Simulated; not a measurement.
# KCl (Sylvite): accuracy against cost in an optics calculation

Numerical settings are varied one series at a time, to find where the response of KCl (Sylvite) stops changing and what that costs.

Program: an electronic-structure code. Level of theory: DFT, PBE, plane-wave PAW, default files, scalar-relativistic, independent-particle optical response without local fields. Results are calculated unless marked as measured.

### Step 1. The structure

Symmetry: Fm-3m, No. 225, cubic system. Conventional cell: a = 6.293 Å, b = 6.293 Å, c = 6.293 Å, α = 90.00°, β = 90.00°, γ = 90.00°. Nearest to K lie 6 Cl at 3.15 Å. Nearest to Cl lie 6 K at 3.15 Å. Farther neighbours and most contacts between anions are not listed.

Structure file:

```cif
data_structure
_symmetry_space_group_name_H-M 'P 1'
_symmetry_Int_Tables_number 1
_cell_length_a 4.4498
_cell_length_b 4.4498
_cell_length_c 4.4498
_cell_angle_alpha 60.000
_cell_angle_beta 60.000
_cell_angle_gamma 60.000
_cell_volume 62.30
loop_
_atom_site_label
_atom_site_type_symbol
_atom_site_fract_x
_atom_site_fract_y
_atom_site_fract_z
_atom_site_occupancy
K1 K 0.00000 0.00000 0.00000 1
Cl2 Cl 0.50000 0.50000 0.50000 1
```

### Step 2. Ground state and bands

The self-consistent density comes first; it also tells whether there is a gap, which decides the occupations and the need for a Drude term.

input.yaml reads:

```yaml
crystal:
  lattice:
    - [0.0, 3.14647, 3.14647]
    - [3.14647, 0.0, 3.14647]
    - [3.14647, 3.14647, 0.0]
  atoms:
    - { symbol: K, position: [0.0, 0.0, 0.0] }
    - { symbol: Cl, position: [0.5, 0.5, 0.5] }
kpoints:
  mp_grid: { grid: [6, 6, 6] }
  band_path:
    path:
      - [[0.0, 0.0, 0.0], [0.5, 0.0, 0.5], [0.5, 0.25, 0.75], [0.375, 0.375, 0.75], [0.0, 0.0, 0.0], [0.5, 0.5, 0.5], [0.625, 0.25, 0.625], [0.5, 0.25, 0.75], [0.5, 0.5, 0.5], [0.375, 0.375, 0.75]]
      - [[0.625, 0.25, 0.625], [0.5, 0.0, 0.5]]
    npoints: 5
scf:
  occupations: { method: fermi_dirac, width: 0.05 }
  n_extra_bands: 6
hamiltonian:
  xc: pbe
  pseudopotentials: { kind: paw }
output:
  forces: true
  stress: true
  populations: true
  write_bands: true
```

Started as:

```sh
$ dft run input.yaml --threads 4 --pin off --max-ram 8192MiB --backend cpu --events-out ev --progress --plain --runs-dir out
```

Output:

```text
[...]
Crystal: 2 atoms, lattice volume = 62.302 Å³
Basis set: ecut = 420 eV, 1243 PW (Γ), exchange–correlation on 60×60×60 points (8 copies of the dense FFT grid, shifted against one another)
Bands: 14, of which v1, the nominal top of the filled ones, is band 8 counted from 1 (7 counted from 0)
[...]
Space group: Fm-3m (ITA 225), of the structure as read, at distance tolerance 4.0e-5 Å
k-points: 16 of 216
[...]
preconditioner: auto → none  [insulator: Δε(μ)=5.182 eV  Ē_g=15.939 eV  σ=0.050 eV  W_gap=1.00  n_scr=14 (ndim 8)  ℏωp=17.6 eV  f_vac=0.081  D(μ)=0.00/eV (n_scr^D=0)  ε∞_Penn≈2.2]
[...]
SCF 1 converged in 8 iterations: F = -2621.220065 eV  dr2 = 1.77e-8
[...]
SCF converged after 8 iterations
Free energy (F): -2621.220065 eV
[...]
Fermi energy:    3.508956 eV
[...]
```

Wall time 0.77 s (4 threads of Arm Neoverse V1, shared host); peak memory 0.3 GiB.

There is a gap, 5.19 eV on the path, so no carriers' term is needed. The cell is left with a pressure of 0.8 GPa, as it stands unrelaxed at this level.

### Step 3. Spectrum

With the density converged, the vertical transitions are summed over the zone.

input.yaml, the sections that differ from step 2:

```yaml
kpoints:
  mp_grid: { grid: [6, 6, 6] }
scf:
  occupations: { method: fixed }
output:
  optics:
    e_range: [0, 15]
    de: 0.05
    sigma: 0.15
    nscf_kmesh: { grid: [10, 10, 10] }
    bands: { spectra_wanted_up_to: 15 }
# crystal, hamiltonian: as in step 2
```

Output:

```text
[...]
Crystal: 2 atoms, lattice volume = 62.302 Å³
Basis set: ecut = 420 eV, 1243 PW (Γ)
Bands: 12, of which v1, the nominal top of the filled ones, is band 8 counted from 1 (7 counted from 0)
[...]
k-points: 16 of 216
[...]
SCF 1 converged in 9 iterations: F = -2621.220070 eV  dr2 = 7.68e-13
[...]
SCF converged after 9 iterations
Free energy (F): -2621.220070 eV
[...]
Fermi energy:    0.853513 eV
[...]
(head of the table of spectra)
# eps_inf(xx yy zz) = 2.568199 2.568199 2.568199
# eps_inf_bands = all
# eps_inf_summed_bands(xx yy zz) = 2.552563 2.552563 2.552563
# eps_inf_completed(xx yy zz) = 2.568199 2.568199 2.568199
# k_sum = mesh_cells
# eps2_relative_error = 0.0016
# eps_inf_relative_error = 0.0040
# f_sum_n_eff(xx yy zz) = 11.915531 11.915531 11.915531 of n_electrons = 16.000000
# f_sum_n_eff_momentum_only(xx yy zz) = 14.552012 14.552012 14.552012
# n_bands = 27
# n_bands_set_by = photon_energy
# valid_up_to_ev = 21.542297
# evaluated_top_ev = 53.500000
# all_electron_strengths = true
# band_completion = completed
# lanczos_steps = 7
# wanted_up_to_ev = 15.000000
# change_inside_cells = 0.0002 (estimated)
```

Elapsed: 6.1 s, on 4 threads; peak memory 0.58 GiB.

Im ε, any direction against photon energy; read off at these points:

photon energy (eV), Im ε, any direction and a bar:
```
     4.50       0.00 
     5.00       0.00 
     5.50       0.38 ##
     6.00       0.61 ####
     6.50       0.80 #####
     7.00       1.84 ############
     7.50       2.89 ##################
     8.00       4.44 ############################
     8.50       2.43 ###############
     9.00       1.60 ##########
     9.50       1.48 #########
    10.00       3.93 #########################
    10.20       4.74 ##############################
    10.50       3.84 ########################
    11.00       2.90 ##################
    11.50       1.52 ##########
    12.00       0.65 ####
    12.50       0.86 #####
    13.00       0.83 #####
    13.50       1.16 #######
    14.00       0.71 ####
    14.50       0.35 ##
    15.00       0.52 ###
```

The most distinct maxima of the Im ε, any direction lie at 8.00 and 10.20 eV, the highest at 10.2 eV. 

### Step 4. K-mesh of the sum at mesh points

A plain sum over mesh points converges slowly, because sharp features of the joint density of states are sampled at few places.

Edit input.yaml of step 3 so:

```diff
@@ -20,3 +20,4 @@
     sigma: 0.15
-    nscf_kmesh: { grid: [10, 10, 10] }
+    nscf_kmesh: { grid: [4, 4, 4] }
+    kdotp_interpolation: "off"
     bands: { spectra_wanted_up_to: 15 }
```

The other runs of the series differ from it in this setting alone.

| k-mesh of the sum at mesh points | electronic dielectric constant ε∞, mean over x, y and z (by symmetry where fewer were run) | against the last (%) | curve against the last (%) | time | memory (GiB) |
| --- | --- | --- | --- | --- | --- |
| 4×4×4 | 2.573 | +0.17 | 40.0 | 1.4 s | 0.28 |
| 5×5×5 | 2.569 | +0.03 | 32.0 | 1.5 s | 0.29 |
| 7×7×7 | 2.568 | +0.00 | 19.6 | 1.8 s | 0.3 |
| 9×9×9 | 2.568 | +0.00 | 12.7 | 2.2 s | 0.33 |
| 12×12×12 | 2.568 | +0.00 | 5.5 | 3.5 s | 0.38 |
| 16×16×16 | 2.568 | +0.00 | 0.0 | 5.7 s | 0.5 |

The curve's departure is the area between Im ε of a run and of the last, over the area under the last, as far as both reach. Times are for 4 threads of Arm Neoverse V1, shared host.

The Im ε has structure finer than the step of the table below, so its rows give means over 0.5 eV, whole bins alone (the curve runs from 0 to 15 eV). Peaks (eV: height): 4×4×4 6.70: 4.81, 7.70: 4.67, 8.55: 5.32, 9.25: 2.28, 10.15: 5.34, 10.85: 4.93, 13.00: 1.63; 9×9×9 7.15: 2.53, 7.70: 4.24, 8.15: 4.55, 8.70: 2.99, 10.10: 4.79, 11.15: 3.07, 13.50: 1.29; 16×16×16 7.95: 4.52, 10.20: 4.80.

The runs together. Im ε against photon energy; means over each step:

| photon energy (eV) | 4×4×4 | 9×9×9 | 16×16×16 |
| --- | --- | --- | --- |
| 4.5 | 1.1e-5 | 0 | 0 |
| 5.0 | 0.351 | 0.0318 | 0.0306 |
| 5.5 | 0.141 | 0.415 | 0.365 |
| 6.0 | 5.7e-4 | 0.592 | 0.608 |
| 6.5 | 2.16 | 0.679 | 0.836 |
| 7.0 | 1.36 | 2.06 | 1.82 |
| 7.5 | 2.69 | 2.89 | 2.92 |
| 8.0 | 2.99 | 4.00 | 4.01 |
| 8.5 | 3.74 | 2.45 | 2.50 |
| 9.0 | 1.72 | 1.63 | 1.67 |
| 9.5 | 1.09 | 1.61 | 1.60 |
| 10.0 | 3.87 | 3.77 | 3.78 |
| 10.5 | 3.74 | 4.02 | 3.94 |
| 11.0 | 3.37 | 2.87 | 2.87 |
| 11.5 | 1.47 | 1.41 | 1.52 |
| 12.0 | 0.458 | 0.791 | 0.729 |
| 12.5 | 0.856 | 0.851 | 0.846 |
| 13.0 | 1.14 | 0.836 | 0.870 |
| 13.5 | 0.867 | 1.13 | 1.09 |
| 14.0 | 0.680 | 0.682 | 0.728 |
| 14.5 | 0.644 | 0.430 | 0.374 |

Even the cheapest run, 4×4×4, lies within 1 % of the last. The curve still moves by 5 % between the last two runs.

### Step 5. K-mesh with k·p interpolation

Interpolation inside the mesh's cells should converge on much coarser meshes.

Edit input.yaml of step 4 so:

```diff
@@ -21,3 +21,2 @@
     nscf_kmesh: { grid: [4, 4, 4] }
-    kdotp_interpolation: "off"
     bands: { spectra_wanted_up_to: 15 }
```

The other runs of the series differ from it in this setting alone.

| k-mesh with k·p interpolation | electronic dielectric constant ε∞, mean over x, y and z (by symmetry where fewer were run) | against the last (%) | main peak (eV) | curve against the last (%) | time | memory (GiB) |
| --- | --- | --- | --- | --- | --- | --- |
| 4×4×4 | 2.567 | -0.03 | 10.20 | 0.2 | 1.9 s | 0.44 |
| 6×6×6 | 2.568 | -0.01 | 10.20 | 0.1 | 2.8 s | 0.48 |
| 8×8×8 | 2.568 | -0.01 | 10.19 | 0.0 | 4.4 s | 0.52 |
| 10×10×10 | 2.568 | -0.00 | 10.20 | 0.1 | 6.1 s | 0.58 |
| 14×14×14 | 2.568 | +0.00 | 10.20 | 0.0 | 8.8 s | 0.75 |

Times are for 4 threads of Arm Neoverse V1, shared host.

The runs together. Im ε against photon energy; read off at these points:

| photon energy (eV) | 4×4×4 | 8×8×8 | 14×14×14 |
| --- | --- | --- | --- |
| 4.50 | 0 | 0 | 0 |
| 5.00 | 0.00479 | 0.00494 | 0.00492 |
| 5.50 | 0.385 | 0.385 | 0.385 |
| 6.00 | 0.613 | 0.613 | 0.613 |
| 6.50 | 0.796 | 0.796 | 0.796 |
| 7.00 | 1.84 | 1.84 | 1.84 |
| 7.50 | 2.89 | 2.89 | 2.89 |
| 8.00 | 4.43 | 4.44 | 4.44 |
| 8.50 | 2.43 | 2.42 | 2.42 |
| 9.00 | 1.60 | 1.60 | 1.60 |
| 9.50 | 1.47 | 1.47 | 1.47 |
| 10.00 | 3.93 | 3.93 | 3.93 |
| 10.20 | 4.74 | 4.75 | 4.75 |
| 10.50 | 3.84 | 3.83 | 3.83 |
| 11.00 | 2.88 | 2.89 | 2.89 |
| 11.50 | 1.50 | 1.52 | 1.52 |
| 12.00 | 0.655 | 0.650 | 0.650 |
| 12.50 | 0.855 | 0.863 | 0.862 |
| 13.00 | 0.831 | 0.830 | 0.830 |
| 13.50 | 1.16 | 1.16 | 1.16 |
| 14.00 | 0.705 | 0.707 | 0.707 |
| 14.50 | 0.353 | 0.353 | 0.353 |
| 15.00 | 0.519 | 0.521 | 0.521 |

Even the cheapest run, 4×4×4, lies within 1 % of the last. The whole curve is within 5 % from 4×4×4 on.

### Step 6. Number of bands

Each empty band adds transitions at higher energy and a little to the static response.

Edit input.yaml of step 5 so:

```diff
@@ -20,3 +20,3 @@
     sigma: 0.15
-    nscf_kmesh: { grid: [4, 4, 4] }
-    bands: { spectra_wanted_up_to: 15 }
+    nscf_kmesh: { grid: [10, 10, 10] }
+    bands: { spectra_wanted_up_to: 6 }
```

The other runs of the series differ from it in this setting alone.

| number of bands | ε∞ from the summed bands alone | against the last (%) | time | memory (GiB) |
| --- | --- | --- | --- | --- |
| 15 bands | 2.279 | -11.11 | 3.9 s | 0.44 |
| 20 bands | 2.513 | -1.97 | 4.4 s | 0.51 |
| 27 bands | 2.553 | -0.42 | 6.1 s | 0.58 |
| 44 bands | 2.56 | -0.12 | 6 s | 0.65 |
| 71 bands | 2.563 | +0.00 | 7.6 s | 0.76 |

Times are for 4 threads of Arm Neoverse V1, shared host.

The runs together. Im ε against photon energy; read off at these points:

| photon energy (eV) | 15 bands | 27 bands = 71 bands |
| --- | --- | --- |
| 4.8 | 1.2e-5 | 1.2e-5 |
| 5.0 | 0.00488 | 0.00485 |
| 5.2 | 0.107 | 0.106 |
| 5.4 | 0.312 | 0.312 |
| 5.6 | 0.442 | 0.442 |
| 5.8 | 0.535 | 0.535 |
| 6.0 | 0.614 | 0.613 |
| 6.2 | 0.686 | 0.685 |

From 27 bands on, the result stays within 1 % of the last run, at 80 % of its time. With the program's estimate for the higher bands added, the runs give 2.568 to 2.569, so the estimate removes most of this error.

### Step 7. Basis size

The basis has to describe filled and empty states alike.

Edit input.yaml of step 6 so:

```diff
@@ -15,2 +15,4 @@
   pseudopotentials: { kind: paw }
+basis:
+  ecutwfc: 230.0
 output:
@@ -21,2 +23,2 @@
     nscf_kmesh: { grid: [10, 10, 10] }
-    bands: { spectra_wanted_up_to: 6 }
+    bands: { spectra_wanted_up_to: 15 }
```

The other runs of the series differ from it in this setting alone.

| basis size | electronic dielectric constant ε∞, mean over x, y and z (by symmetry where fewer were run) | against the last (%) | main peak (eV) | curve against the last (%) | time | memory (GiB) |
| --- | --- | --- | --- | --- | --- | --- |
| 230 eV | 2.555 | -0.53 | 10.28 | 6.3 | 2.9 s | 0.54 |
| 290 eV | 2.565 | -0.11 | 10.21 | 1.0 | 3.5 s | 0.55 |
| 360 eV | 2.568 | -0.01 | 10.20 | 0.0 | 4.2 s | 0.57 |
| 420 eV | 2.568 | -0.00 | 10.20 | 0.0 | 6.1 s | 0.58 |
| 520 eV | 2.568 | -0.00 | 10.20 | 0.0 | 6.5 s | 0.62 |
| 670 eV | 2.568 | +0.00 | 10.20 | 0.0 | 8.6 s | 0.68 |

Times are for 4 threads of Arm Neoverse V1, shared host.

Even the cheapest run, 230 eV, lies within 1 % of the last. The whole curve is within 5 % from 290 eV on.

### Step 8. K-mesh of the static perturbation run

This series holds local fields and the functional's kernel, unlike the sums above. Perturbation theory needs no empty bands, but the field response converges with the mesh more slowly than the energy.

input.yaml, the sections that differ from step 7:

```yaml
kpoints:
  mp_grid: { grid: [4, 4, 4] }
dielectric:
  field_mesh: kpoints
# crystal, scf, hamiltonian: as in step 7
# basis: removed
# output: removed
```

The other runs of the series differ from it in this setting alone.

| k-mesh of the static perturbation run | electronic dielectric constant ε∞, mean over x, y and z (by symmetry where fewer were run) | against the last (%) | time | memory (GiB) |
| --- | --- | --- | --- | --- |
| 4×4×4 | 2.32 | -0.13 | 1 s | 0.33 |
| 5×5×5 | 2.322 | -0.03 | 1.4 s | 0.34 |
| 6×6×6 | 2.322 | -0.00 | 1.9 s | 0.36 |
| 8×8×8 | 2.322 | +0.00 | 3.4 s | 0.41 |

Times are for 4 threads of Arm Neoverse V1, shared host.

Even the cheapest run, 4×4×4, lies within 1 % of the last.

### Step 9. Results

- k-mesh of the sum at mesh points: 4×4×4 (2.573, 1.4 s)
- k-mesh with k·p interpolation: 4×4×4 (2.567, 1.9 s)
- number of bands: 27 bands (2.553, 6.1 s)
- basis size: 230 eV (2.555, 2.9 s)
- k-mesh of the static perturbation run: 4×4×4 (2.320, 1 s)

In words: Settings that hold the static response within 1 %: number of bands (summed bands alone): 27 bands; basis size: 230 eV; k-mesh of the sum at mesh points: 4×4×4; k-mesh of the static perturbation run: 4×4×4; k-mesh with k·p interpolation: 4×4×4. The static response is most sensitive to the number of bands (summed bands alone), where the cheapest run is off by 11.1 %. For the whole curve within 5 %: k-mesh with k·p interpolation: 4×4×4; basis size: 290 eV. Converging each setting alone doesn't prove that they hold together. Convergence concerns the numerics only. In the base spectrum excitons and phonon-assisted transitions are missing, and so are local fields; PBE gaps are as a rule too small, which pulls the onset down and ε∞ up. In the base run ε includes the program's bounded estimate of what the bands above those summed add.

[Logs are printed without paths, hosts, clocks, repeated set-up lines and the standing remarks that a program may print on its own settings, such as how far it seeks lower states.]

[Hosts, paths, dates, database ids (printed as entryN), source tags and the programs' standing remarks are cut or masked in the printed files.]
